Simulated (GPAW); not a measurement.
# Quasiparticle gap of MgF2 (Sellaite) in GPAW, part 2 of 2

Aim: the G0W0 gap of MgF2 (Sellaite) on LDA, step by step.

GPAW 26.7.0; LDA and many-body steps on it, plane waves. Known limits of the many-body steps: not at the basis limit.

So far. Step 3 (Bands along the symmetry lines): The gap is 6.767 eV, as in the run before at this level. Step 4 (Empty states on the mesh, 4×4×6 mesh, 429 bands): On this mesh the gap is 6.767 eV.

**5. Screening and self-energy, 4×4×6 mesh, 194 bands, screening to 120 eV**

Now the one-shot GW correction: screening in the RPA, then the self-energy of the levels asked for.

This step: G0W0 on LDA, plane waves, PAW.

Contents of run.py:

```python
import json
import numpy as np
from gpaw.mpi import world
from gpaw.response.g0w0 import G0W0

gw = G0W0('full.gpw',
    filename='gw',
    kpts=[0],
    bands=(22, 26),
    ecut=120,
    nbands=194,
    integrate_gamma='WS',
    ppa=True)
gw.calculate()
res = {mode: {k: v for k, v in r.items() if k != 'sigma_eskwn'}
       for mode, r in gw.all_results.items()}

if world.rank == 0:
    with open('result.json', 'w') as f:
        json.dump(res, f, default=lambda x: x.tolist())
```

On the command line:

```console
mpirun -n 4 gpaw python run.py
```

Numbers of over 12 decimals in the logs are rounded to 6 here.

The log of the run:

```text
Using integrator: PointIntegrator
FrequencyGridDescriptor(from 0.000+0.000j to 0.000+27.211j eV, 2 points)
Nonperiodic BCs:  [False False False]
Using integrator: PointIntegrator
FrequencyGridDescriptor(from 0.000+0.000j to 0.000+27.211j eV, 2 points)
Nonperiodic BCs:  [False False False]
  ___  _ _ _
 |   || | | |
 | | || | | |
 |__ ||_____|
 |___|

BZ k-points: Symmetries present (total): 8

  [... matrices ...]
96 k-points: 4 x 4 x 6 Monkhorst-Pack grid + [1/8,1/8,1/12]
28 k-points in the irreducible part of the Brillouin zone
       k-points in crystal coordinates                weights
   0:     0.00000000    0.00000000    0.00000000          1/96
   1:     0.00000000    0.00000000    0.16666667          2/96
   2:     0.00000000    0.00000000    0.33333333          2/96
   3:     0.00000000    0.00000000    0.50000000          1/96
   4:     0.25000000   -0.25000000    0.00000000          2/96
   5:     0.25000000   -0.25000000    0.16666667          4/96
   6:     0.25000000   -0.25000000    0.33333333          4/96
   7:     0.25000000   -0.25000000    0.50000000          2/96
   8:     0.25000000    0.00000000    0.00000000          4/96
   9:     0.25000000    0.00000000    0.16666667          8/96
          ...
  27:     0.50000000    0.50000000    0.50000000          1/96

Distributing spins, k-points and bands (1 x 1 x 4) over 4 processes
Number of blocks: 1

Quasi particle states:
k-points (IBZ indices): [0]
Band range: (22, 26)
  [... matrices ...]
Computational parameters:
Plane wave cut-off: 120 eV
Number of bands: 194
Coulomb cutoff: None
Broadening: 0.1 eV

fxc modes: GW
Kernel: RPA
Using Godby-Needs plasmon-pole approximation:
  Fitting energy: i*E0, E0 = 1.000 Hartree
Summing all q:

Calculating screened Coulomb potential
No Coulomb truncation
FrequencyGridDescriptor(from 0.000+0.000j to 0.000+27.211j eV, 2 points)
Removing empty qpoint cache files...

Calculating chi0 body with:
    Ground state adapter containing:
    Number of spins: 1
    Number of kpoints: 96
    Number of irreducible kpoints: 28
    Number of completely occupied states: 24
    Number of partially occupied states: 24
    Occupied states memory: 4.805419921875 M / cpu

    Linear response parametrization:
    q_c: [0.0, 0.0, 1.3877787807814457e-17]
    Number of frequency points: 2
    Planewave cutoff: 120.0
    Number of bands: 194
    Number of planewaves: 189
    Broadening (eta): 1e-06
    comm.size: 4
    kncomm.size: 4
    blockcomm.size: 1

    Memory estimate of potentially large arrays:
        chi0_wGG: 1.090118 M / cpu
Integrating chi0 body.

Symmetries of q_c:
    Direct symmetries (Uq -> q): 8
    Indirect symmetries (TUq -> q): 0
In total 8 allowed symmetries.

  [... matrices ...]
28 groups of equivalent kpoints. 70.833333% reduction.

Integral kind: response function
Integrating chi0 head and wings.

Symmetries of q_c:
    Direct symmetries (Uq -> q): 8
    Indirect symmetries (TUq -> q): 0
In total 8 allowed symmetries.

  [... matrices ...]
28 groups of equivalent kpoints. 70.833333% reduction.

Integral kind: response function wings

Calculating chi0 body with:
    Ground state adapter containing:
    Number of spins: 1
    Number of kpoints: 96
    Number of irreducible kpoints: 28
    Number of completely occupied states: 24
    Number of partially occupied states: 24
[... the further q-points ...]

Results:
f:      Occupation numbers
eps:     KS-eigenvalues [eV]
vxc:     KS vxc [eV]
exx:     Exact exchange [eV]
sigma:   Self-energies [eV]
dsigma:  Self-energy derivatives
Z:       Renormalization factors
qp:      QP-energies [eV]

k-point 0 (0): (0.000, 0.000, 0.000)                GW
band       f     eps     vxc     exx   sigma  dsigma       Z      qp
                                                                   GW
  22   1.000  -0.618 -24.461 -32.025   4.787  -0.215   0.823  -2.904
  23   1.000  -0.292 -24.506 -32.234   4.908  -0.217   0.822  -2.609
  24   0.000   6.475 -12.797  -7.596  -2.924  -0.118   0.894   8.512
  25   0.000  11.556 -11.691  -5.796  -3.265  -0.121   0.892  13.903
```

Run time: 6.5 min. Hardware: 4 MPI ranks of Arm Neoverse V2, shared host; peak memory 2 GiB; 26 min of CPU time.

Numbers from this step:

- G0W0 gap on the points computed: 11.12 eV
- least direct G0W0 gap on the computed points: 11.12 eV
- Z at the valence top: 0.8217
- Z at the conduction bottom: 0.8944
- starting gap on the mesh: 6.767 eV
- k of the valence top: 0, 0, 0
- k of the conduction bottom: 0, 0, 0

The gap on the mesh goes from 6.77 eV to 11.12 eV, a correction of +4.35 eV.

Limits: finite bands, cutoff and mesh. v1 is the top filled band, c1 the lowest empty one. The levels before and after the correction (eV, zero at the valence-band top of each column):

```csv
,conduction bottom,valence top
Kohn-Sham,6.77,0.00
G0W0,11.12,0.00
```

|  | level | energy (eV) |
| --- | --- | --- |
| Kohn-Sham | Γ v2 | -0.326 |
| Kohn-Sham | Γ v1 | 0.000 |
| Kohn-Sham | Γ c1 | 6.767 |
| Kohn-Sham | Γ c2 | 11.849 |
| G0W0 | Γ v2 | -0.295 |
| G0W0 | Γ v1 | 0.000 |
| G0W0 | Γ c1 | 11.121 |
| G0W0 | Γ c2 | 16.513 |

**6. Where the time went**

Times are wall times on 4 MPI ranks of Arm Neoverse V2, shared host, good to a factor of about two.

```csv
step,time,share,memory (GiB)
ground state,23 s,4 %,0.77
bands along the symmetry lines,29 s,6 %,0.85
empty states on the mesh,83 s,16 %,2.5
screening and self-energy,6.5 min,74 %,2.0
```

**7. Outcome**

* LDA gap: 6.77 eV, direct
* G0W0 gap on the mesh: 11.12 eV
* GW settings: 4×4×6 mesh, 194 bands, screening to 120 eV, Godby-Needs plasmon pole
* known limits: not at the basis limit

In words: G0W0 moves the gap on the mesh from 6.77 eV to 11.12 eV (+4.35 eV), with Z of 0.82 and 0.89 at the edges. Only 1 of the mesh's irreducible points was corrected, so a valley elsewhere could overtake. The dearest step here is «screening and self-energy». Bands and cutoff are finite, so the gap is not at the basis limit. The miss can reach some tenths of an eV and take either sign; the mesh is an error of its own. These stock PAW sets were not made for GW. In the G0W0 run levels were corrected at 1 k point alone, so a gap called «on the mesh» is the least over those, and an edge elsewhere would be missed.

[Paths, hosts, dates, memory and timing lines, banners, echoed tables and standing remarks are left out of the program output.]

[Logs are printed without paths, hosts, clocks, repeated set-up lines and the standing remarks that a program may print on its own settings, such as how far it seeks lower states.]

[Runs of the session that timed out or met a known fault of the program may be left out.]

[Hosts, paths, dates, database ids (printed as entryN), source tags and the programs' standing remarks are cut or masked in the printed files.]
